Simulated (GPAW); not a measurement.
TlBiS2 (R-3m), treated twice.

```xyz
4
Lattice="2.0521 1.1848 7.2907 -2.0521 1.1848 7.2907 0.0000 -2.3695 7.2907" Properties=species:S:1:pos:R:3 pbc="T T T"
Tl    0.0000    0.0000   10.9360
Bi    0.0000    0.0000    0.0000
S     0.0000    0.0000    5.7392
S     0.0000    0.0000   16.1328
```

The cell and positions come from the Crystallography Open Database and are kept as given unless a step says otherwise. Spin-orbit coupling is left out unless a run names it.

The first (GPAW, G0W0 on LDA, PAW, 4×4×4 mesh, 80 bands, screening to 48 eV, Godby-Needs plasmon pole) moved the gap on the mesh from 0.19 eV to 0.25 eV.

What gap does the second give (GPAW, one-shot HSE06 on LDA, PAW, 4×4×4 mesh, static)?

0.76 eV, that is +0.50 eV from the first. A hybrid holds a fixed share of exchange, and no screening is computed.

Measured cost of this study's runs, whether or not they are used above (GPAW, TlBiS2, 4 atoms, cutoff 450 eV), all on 4 MPI ranks of AMD EPYC 7R43 (Zen 3), shared host:

| run | level | k-mesh | bands | screening cutoff | frequencies | wall time |
| --- | --- | --- | --- | --- | --- | --- |
| SCF | LDA | 6×6×6 | – | – | – | 31 s |
| states at fixed density | LDA | 4×4×4 | 182 | – | – | 55 s |
| G0W0 | LDA | 4×4×4 | 80 | 48 eV | plasmon pole | 2.5 min |
| hybrid levels | HSE06 on LDA | 4×4×4 | – | – | – | 10 s |

Each time is that of one step. Some steps read the files of earlier runs, which need not all be listed here.

[Paths, hosts, dates, memory and timing lines, banners, echoed tables and standing remarks are left out of the program output.]

[Logs are printed without paths, hosts, clocks, repeated set-up lines and the standing remarks that a program may print on its own settings, such as how far it seeks lower states.]

[Runs of the session that timed out or met a known fault of the program may be left out.]

[Hosts, paths, dates, database ids (printed as entryN), source tags and the programs' standing remarks are cut or masked in the printed files.]
